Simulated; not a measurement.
## Vibrations at H_i in ScOF (P2_1/c)

Which modes are local to H_i in ScOF (P2_1/c), and how do they shift with mass?

Main program and level: unnamed code; plane-wave PAW DFT, PBEsol; finite-displacement force constants among the atoms nearest to a defect, the others at rest.

## Step 1: The structure

The cell holds 145 atoms: 48 Sc, 48 O, 48 F and 1 H. Its edges and angles: a = 11.511 Å, b = 14.536 Å, c = 10.427 Å, α = 82.9°, β = 98.9°, γ = 108.7°. It derives from ScOF (space group P2_1/c). Nearest the centre at fractional (0.365, 0.628, 0.190): H145 at 0.78 Å, O95 at 0.93 Å, Sc74 at 1.59 Å, O88 at 2.02 Å, F103 at 2.08 Å, O86 at 2.09 Å, Sc77 at 2.34 Å, Sc79 at 2.35 Å. The cell carries charge +1.

The cell's shortest repeat is 10.4 Å.

## Step 2: Vibrational modes, charge +1

Displacing only the atoms next to the defect is far cheaper than the whole cell and serves for modes that stay there; each atom costs up to six self-consistent solves.

The 5 atoms nearest to the defect's light atom are displaced in turn, the others stay at rest.

phon.qp1/input.yaml

```yaml
crystal:
  lattice:
    - [10.30752579, 5.12448978, -0.01116174]
    - [-10.30752579, 10.24897956, 0.01116174]
    - [-1.79849901, 0.0, 10.27058754]
  atoms:
    - { symbol: Sc, position: [0.05516286647, 0.208084935, 0.14462378179] }
    - { symbol: Sc, position: [0.38831608068, 0.04293868373, 0.14348210111] }
[... 1 atom line left out ...]
    - { symbol: Sc, position: [0.09249194266, 0.43886299271, 0.10865250745] }
[... 3 atom lines left out ...]
    - { symbol: Sc, position: [0.61081631073, 0.45733081281, 0.35624981714] }
[... 1 atom line left out ...]
    - { symbol: Sc, position: [0.23878531753, 0.39117907651, 0.39581769942] }
[... 11 atom lines left out ...]
    - { symbol: O, position: [0.09949187167, 0.32696849905, 0.257278026] }
[... 3 atom lines left out ...]
    - { symbol: F, position: [0.42140316926, 0.45074389003, 0.32711538811] }
[... 8 atom lines left out ...]
    - { symbol: F, position: [0.37239935733, 0.39967864236, 0.07911334491] }
[... 37 atom lines left out ...]
    - { symbol: Sc, position: [0.05398350069, 0.70859084436, 0.14249042467] }
    - { symbol: Sc, position: [0.38592852191, 0.53623046774, 0.14122421533] }
[... 2 atom lines left out ...]
    - { symbol: Sc, position: [0.43704810724, 0.78588389461, 0.08933182289] }
[... 1 atom line left out ...]
    - { symbol: Sc, position: [0.26845232275, 0.61702194023, 0.37634887421] }
[... 3 atom lines left out ...]
    - { symbol: Sc, position: [0.57454408819, 0.72927597153, 0.39672707077] }
[... 2 atom lines left out ...]
    - { symbol: O, position: [0.43114511742, 0.65998156848, 0.00894047905] }
[... 1 atom line left out ...]
    - { symbol: O, position: [0.23372238082, 0.506964404, 0.24869357865] }
    - { symbol: O, position: [0.56793604603, 0.83727791007, 0.240853303] }
[... 1 atom line left out ...]
    - { symbol: O, position: [0.23525686156, 0.5043901932, 0.50207344871] }
    - { symbol: O, position: [0.5695700813, 0.8409776104, 0.49192967757] }
[... 2 atom lines left out ...]
    - { symbol: O, position: [0.42286380418, 0.65885443803, 0.25586803464] }
[... 1 atom line left out ...]
    - { symbol: F, position: [0.08911621174, 0.61892604784, 0.33223513499] }
[... 1 atom line left out ...]
    - { symbol: F, position: [0.75691429776, 0.78534412689, 0.330487965] }
    - { symbol: F, position: [0.29349998813, 0.76323362706, 0.42112868471] }
    - { symbol: F, position: [0.623869883, 0.59967032262, 0.41900694032] }
[... 1 atom line left out ...]
    - { symbol: F, position: [0.24736217158, 0.7140694504, 0.16434452285] }
    - { symbol: F, position: [0.57522580882, 0.54919881586, 0.17073788443] }
[... 1 atom line left out ...]
    - { symbol: F, position: [0.03917459983, 0.56727286662, 0.08162122117] }
    - { symbol: F, position: [0.37450306941, 0.90401977519, 0.07389161095] }
    - { symbol: F, position: [0.70564124959, 0.7339686926, 0.079245066] }
[... 6 atom lines left out ...]
    - { symbol: Sc, position: [0.27906858968, 0.62441811344, 0.85771272871] }
[... 3 atom lines left out ...]
    - { symbol: Sc, position: [0.57567993342, 0.72625879421, 0.89209928456] }
[... 2 atom lines left out ...]
    - { symbol: O, position: [0.42950505347, 0.65586509094, 0.50841113328] }
[... 4 atom lines left out ...]
    - { symbol: O, position: [0.23796765888, 0.50812154469, 0.99712630523] }
    - { symbol: O, position: [0.57621786609, 0.84444293706, 0.98890822205] }
[... 4 atom lines left out ...]
    - { symbol: F, position: [0.09190939535, 0.61990752348, 0.83202613916] }
[... 2 atom lines left out ...]
    - { symbol: F, position: [0.29975507233, 0.77008720641, 0.91435048507] }
    - { symbol: F, position: [0.62783552638, 0.59863884351, 0.9213748911] }
[... 7 atom lines left out ...]
    - { symbol: H, position: [0.34530701687, 0.67131959055, 0.20859491094] }
  host:
    repeats: [1, 2, 2]
    atoms:
      - { symbol: Sc, position: [0.0545831, 0.41743748, 0.28803466] }
      - { symbol: Sc, position: [0.38791643, 0.08410415, 0.28803466] }
      # ... 34 more atoms of the perfect host
total_charge: 1
basis:
  ecutwfc: 420
  xc_grid: 2
hamiltonian:
  xc: pbesol
kpoints:
  mp_grid: { grid: [1, 1, 1] }
scf:
  occupations: { method: fermi_dirac, width: 0.01 }
  max_iter: 80
output: {}
checkpoint:
  read: "../qp1.relax_smeared.run"
  write: "../phon.qp1.run"
  compress: false
  write_wavefunctions: false
  write_every: 100000
phonons:
  supercell: [1, 1, 1]
  displaced_sites: [76, 78, 94, 102, 144]
```

The run is started by

```bash
$ dft run input.yaml --threads 4 --pin off --max-ram 15073MiB --backend cpu --events-out ev --progress --plain --runs-dir out
```

Numbers of over 12 decimals in the logs are rounded to 6 here.

What it wrote:

```text
[... repeated set-up lines and file paths are left out, and long positions are rounded to six places ...]
Engine: dft, aarch64-unknown-linux-gnu
Pseudopotentials: kind: paw
Pseudopotential: Sc, paw, valence charge 11, recommended cutoff 420 eV (normal), Sc.paw
Pseudopotential: O, paw, valence charge 6, recommended cutoff 420 eV (normal), O.paw
Pseudopotential: F, paw, valence charge 7, recommended cutoff 420 eV (normal), F.paw
Pseudopotential: H, paw, valence charge 1, recommended cutoff 420 eV (normal), H.paw
Functional definition: PBEsol
  exchange = pbesol_x
  correlation = pbesol_c
Crystal: 145 atoms, lattice volume = 1627.194 Å³
Basis set: ecut = 420 eV, 31801 PW (Γ), exchange–correlation on 160×200×144 points (8 copies of the dense FFT grid, shifted against one another)
Bands: 721, of which v1, the nominal top of the filled ones, is band 576 counted from 1 (575 counted from 0)
Symmetry: 1 space group operations
k-points: 1
Non-local potential: Sc, projectors of the file, l = 0: 3, l = 1: 2, l = 2: 3, l = 3: 1
Non-local potential: O, projectors of the file, l = 0: 2, l = 1: 2, l = 2: 1
Non-local potential: F, projectors of the file, l = 0: 2, l = 1: 2, l = 2: 1
Non-local potential: H, projectors of the file, l = 0: 2, l = 1: 1
PAW form: soft (Blöchl's): semilocal exchange-correlation on the pseudo side does not see the compensation charge
PAW frozen core: Sc, regenerated for the run's functional, and the local potential with it (the file was generated under x = pbe(κ = 0.804, μ = 0.219515), c = pbe(β = 0.066725))
PAW frozen core: O, regenerated for the run's functional, and the local potential with it (the file was generated under x = pbe(κ = 0.804, μ = 0.219515), c = pbe(β = 0.066725))
PAW frozen core: F, regenerated for the run's functional, and the local potential with it (the file was generated under x = pbe(κ = 0.804, μ = 0.219515), c = pbe(β = 0.066725))
PAW one-centre angular grid: Sc, 590 points (default); XC on 64 Gauss nodes
PAW one-centre angular grid: O, 110 points (default); XC on 64 Gauss nodes
PAW one-centre angular grid: F, 110 points (default); XC on 64 Gauss nodes
PAW one-centre angular grid: H, 110 points (default); XC on 64 Gauss nodes
Initial density: read from a saved state, or passed on in memory by an earlier SCF of this step, an earlier step, the calling program or the single point that the run made first
Initial wavefunctions: those read from a saved state, or passed on in memory by an earlier step or the calling program
Functional: x = pbesol(κ = 0.804, μ = 0.123457), c = pbesol(β = 0.046)
iter 1 solved again at ethr=1.00e-12 eV; its pass at ethr=3.10e-3 eV (dr2=7.96e-9 eV) is discarded
SCF iter   1: F=—  HF=-167004.775118 eV  |F-HF|=—  |Δ(HF+E_count)|=         —  Δρ=7.53e-7  dr2=7.99e-9  ethr=1.00e-12  ⟨swp⟩=3.0  Hψ=2602  notcnv=0
preconditioner: auto → Resta (q_TF=auto, 2.576 Å⁻¹)  ε∞=3.9  [insulator: Δε(μ)=4.530 eV  Ē_g=17.613 eV  σ=0.010 eV  W_gap=1.00  n_scr=466 (ndim 8)  ℏωp=29.9 eV  f_vac=0.061  D(μ)=0.00/eV (n_scr^D=0)  ε∞_Penn≈3.9]
SCF iter   2: F=—  HF=-167004.775118 eV  |F-HF|=—  |Δ(HF+E_count)|=  5.53e-10  Δρ=4.47e-7  dr2=3.25e-9  ethr=1.00e-12  ⟨swp⟩=2.0  Hψ=816  notcnv=0
SCF iter   3: F=—  HF=-167004.775118 eV  |F-HF|=—  |Δ(HF+E_count)|=   1.02e-9  Δρ=3.44e-7  dr2=1.76e-9  ethr=1.00e-12  ⟨swp⟩=2.0  Hψ=1049  notcnv=0
SCF iter   4: F=-167004.775118 eV  HF=-167004.775118 eV  |F-HF|=0.00e0  |Δ(HF+E_count)|=  2.33e-10  Δρ=5.12e-8  dr2=3.04e-11  ethr=1.00e-12  ⟨swp⟩=4.0  Hψ=2470  notcnv=0
SCF 1 converged in 4 iterations: F = -167004.775118 eV  dr2 = 3.04e-11
[...]
SCF 2 converged in 10 iterations: F = -167004.775093 eV  dr2 = 2.48e-12
[...]
SCF 3 converged in 7 iterations: F = -167004.775083 eV  dr2 = 2.42e-12
[...]
SCF 4 converged in 9 iterations: F = -167004.775104 eV  dr2 = 2.21e-12
[...]
SCF 5 converged in 7 iterations: F = -167004.775105 eV  dr2 = 3.20e-12
[...]
SCF 6 converged in 9 iterations: F = -167004.775106 eV  dr2 = 2.59e-12
[...]
SCF 7 converged in 7 iterations: F = -167004.775105 eV  dr2 = 2.83e-12
[...]
SCF 8 converged in 10 iterations: F = -167004.775063 eV  dr2 = 1.02e-12
[...]
SCF 9 converged in 6 iterations: F = -167004.775064 eV  dr2 = 2.91e-12
[...]
SCF 10 converged in 10 iterations: F = -167004.775063 eV  dr2 = 2.40e-12
[...]
SCF 11 converged in 6 iterations: F = -167004.775059 eV  dr2 = 2.11e-12
[...]
SCF 12 converged in 10 iterations: F = -167004.775051 eV  dr2 = 2.43e-12
[...]
SCF 13 converged in 7 iterations: F = -167004.775067 eV  dr2 = 9.41e-13
[...]
SCF 14 converged in 9 iterations: F = -167004.775045 eV  dr2 = 4.71e-12
[...]
SCF 27 converged in 6 iterations: F = -167004.775060 eV  dr2 = 2.07e-12
[...]
SCF 28 converged in 10 iterations: F = -167004.775061 eV  dr2 = 1.62e-12
[...]
SCF 29 converged in 7 iterations: F = -167004.775057 eV  dr2 = 9.20e-13
[...]
SCF 30 converged in 10 iterations: F = -167004.775065 eV  dr2 = 2.42e-12
[...]
SCF 31 converged in 6 iterations: F = -167004.775071 eV  dr2 = 2.62e-12
SCF converged after 4 iterations
Free energy (F): -167004.775118 eV
Harris-Foulkes:  -167004.775118 eV  (|F-HF|=0.00e0)
Internal energy: -167004.775118 eV  (E = F + TS)
E sigma→0 (E₀):  -167004.775118 eV
Fermi energy:    9.717326 eV
--- Per-component energies (eV) ---
  E_band       = -8471.336927
  E_kinetic    = 31012.004391
  E_local      = -78385.858904  (includes V_loc(G=0)·N_el)
  E_nonlocal   = 9658.918838
  E_hartree    = 27633.212790
  E_xc         = -12356.263661
  E_vxc        = -15692.915068  (∫ρ·V_xc dr)
  E_paw        = -61281.268654  (= ΣΔE_a)
  E_vpaw       = -10330.128193  (= ΣTr[D̂ρ^β])
  E_aug_tail   = 0.216355  (compensation charges beyond the density's cutoff)
  E_ewald      = -83295.660540
  E_core_change = 9.924268  (= ΣΔE_core)
  E_smearing   = -0.000000  (= −TS)
  E_closure    = 0.000000  (closes the sum)
  E_deformation_potential = 17.837765  (in the stress; not in F)
  Σ components = -167004.775118   (vs F -167004.775118, Δ=0.00e0)
--- Forces (eV/Å), atoms counted from 1 ---
  atom   1  Sc    -0.00033110    -0.00017429     0.00001097
  atom   2  Sc     0.00057649    -0.00086049    -0.00017706
  [... 23 atoms left out ...]
  atom  26  F     -0.00001005     0.00083012    -0.00015235
  [... 47 atoms left out ...]
  atom  74  Sc    -0.00025953    -0.00261465    -0.00163853
  [... 2 atoms left out ...]
  atom  77  Sc    -0.00048350     0.00090051    -0.00117461
  [... 1 atom left out ...]
  atom  79  Sc    -0.00038712     0.00074050    -0.00307572
  [... 6 atoms left out ...]
  atom  86  O      0.00012721     0.00027909     0.00384051
  [... 1 atom left out ...]
  atom  88  O      0.00049352     0.00065609     0.00048105
  [... 6 atoms left out ...]
  atom  95  O     -0.00270884     0.00147174     0.00027851
  [... 7 atoms left out ...]
  atom 103  F      0.00194737    -0.00023155     0.00020475
  [... 23 atoms left out ...]
  atom 127  O      0.00011700     0.00010589     0.00025405
  [... 17 atoms left out ...]
  atom 145  H     -0.00231958    -0.00084244     0.00145648
  max |Σ_I F_I| component: 2.96e-6 eV/Å
--- Band table (eV) ---
  k-point 0: bands = ["-39.8108", "-39.7354", "-39.7089", "-39.6947", [... 713 left out ...] "14.0881", "14.0927", "14.1204", "14.1427"]
--- Phonons: 30 displaced members + reference (amplitude 0.0025 Å, Σ member SCF iterations 240) ---
  symmetry images taken by strict's conditions (phonons.symmetry_images: auto; settled by no image being taken that strict refuses)
  force constants formed among 5 of 145 sites (Sc 76, Sc 78, O 94, F 102, H 144); the other 140 at rest. The modes move the named sites alone.
  the frequencies, the zero-point energy and the sums are of the block with the acoustic sum rule laid on its rows. Row sums over every site: 6.7e-4 eV/Å² at the most
  transpose residual: 3.7e-4 eV/Å²
  largest component of a force at the reference: 3.1e-3 eV/Å on a named site, 3.8e-3 eV/Å on a site at rest
  frequencies among the named sites at Γ of the cell (cm⁻¹): 177.17 198.44 240.50 271.59 298.13 303.87 317.89 338.21 356.26 388.68 441.25 496.36 822.37 1529.10 2927.69
  unstable modes among the named sites: 0
  frequencies as built, with no sum rule (cm⁻¹): 177.17 198.42 240.49 271.59 298.13 303.87 317.89 338.21 356.26 388.68 441.25 496.35 822.38 1529.10 2927.68
  zero-point energy: 0.564594 eV/cell   skipped modes (ω ≤ 0): 0
  not written: the harmonic force-constant file, the file of eigenvectors (these modes' are written with the force constants), the density of states and the dispersion, which are of every site
```

Elapsed: 20 min, on 4 threads of Arm Neoverse V2, shared host; peak memory 3.2 GiB; 77 min of CPU time.

Frequencies (cm⁻¹): 177, 198, 240, 272, 298, 304, 318, 338, 356, 389, 441, 496, 822, 1529, 2928.

The highest modes, neighbours within 0.3 cm⁻¹ together, with the atoms that hold the largest share of the mass-weighted motion:

```csv
mode (cm⁻¹),modes,mostly on,share
2928,1,H145,0.93
1529,1,H145,0.99
822,1,H145,0.87
496,1,O95,0.48
441,1,O95,0.75
389,1,O95,0.83
356,1,2 Sc atoms,0.88
338,1,2 Sc atoms,0.96
318,1,2 Sc atoms,0.89
304,1,2 Sc atoms,0.96
298,1,2 Sc atoms,0.96
272,1,2 Sc atoms,0.80
```

Displacements in the mode at 2928 cm⁻¹, the longest set to 1:

```csv
atom,x,y,z
H145,-0.83,-0.25,-0.51
O95,0.06,0.02,0.03
```

The same force constants with one atom's mass changed (harmonic; one of equivalent atoms and modes; a selection: the three modes with most weight on each atom were tried, and rows pass where the shift fits the atom's share). 0.113 u is the muon, whose zero-point motion makes the harmonic value poor.

```csv
atom,mass (u),new mass (u),mode (cm⁻¹),with the new mass (cm⁻¹),old over new
H145,1.008,0.113,2928,8470,0.346
H145,1.008,0.113,1529,4533,0.337
H145,1.008,2.014,2928,2140,1.368
H145,1.008,2.014,1529,1089,1.404
H145,1.008,2.014,822,629,1.307
H145,1.008,3.016,2928,1805,1.622
H145,1.008,3.016,1529,896,1.706
O95,15.999,17.999,496,483,1.027
O95,15.999,17.999,441,422,1.046
O95,15.999,17.999,389,371,1.047
```

## Step 3: Outcome

| Quantity | Value |
| --- | --- |
| atoms displaced | 5 |
| highest modes | 2928, 1529, 822, 496 cm⁻¹ |
| highest mode lies on | H145, share 0.93 |

The highest mode among the displaced atoms lies at 2928 cm⁻¹, with a share of 0.93 on H145. More than 3 % above the host's highest zone-centre mode (717 cm⁻¹, from a linear-response run of the host's unit cell, which may be at another functional or a lower cutoff, so it is good to some per cent) lie 2928 cm⁻¹ (H145), 1529 cm⁻¹ (H145), 822 cm⁻¹ (H145). A mode above the host's spectrum can't spread into the crystal, and holding atoms can only lower the highest mode, so that one is local unless the host has higher modes off the zone centre. In the relaxed cell the nearest neighbours of H145 are O95 at 1.01 Å, F103 at 1.44 Å and Sc79 at 2.04 Å. Deuterium moves the 2928 cm⁻¹ mode to 2140 cm⁻¹, a ratio of 1.368 against √2 = 1.414 for a hydrogen on a fixed wall. These values are harmonic: anharmonicity lowers a free stretch of hydrogen by some per cent, and for hydrogen in a short hydrogen bond or a bridge it is much larger. Limits: harmonic modes at zero temperature, the far atoms held, one cell of 145 atoms sampled at the zone centre, and PBEsol's own bond lengths, which move frequencies by a few per cent.

[Logs are printed without paths, hosts, clocks, repeated set-up lines and the standing remarks that a program may print on its own settings, such as how far it seeks lower states.]

[Hosts, paths, dates, database ids (printed as entryN), source tags and the programs' standing remarks are cut or masked in the printed files.]

[For some hosts the program warned that the k-mesh of the response run may be too coarse for force constants and the static dielectric constant; such warnings are not shown here.]
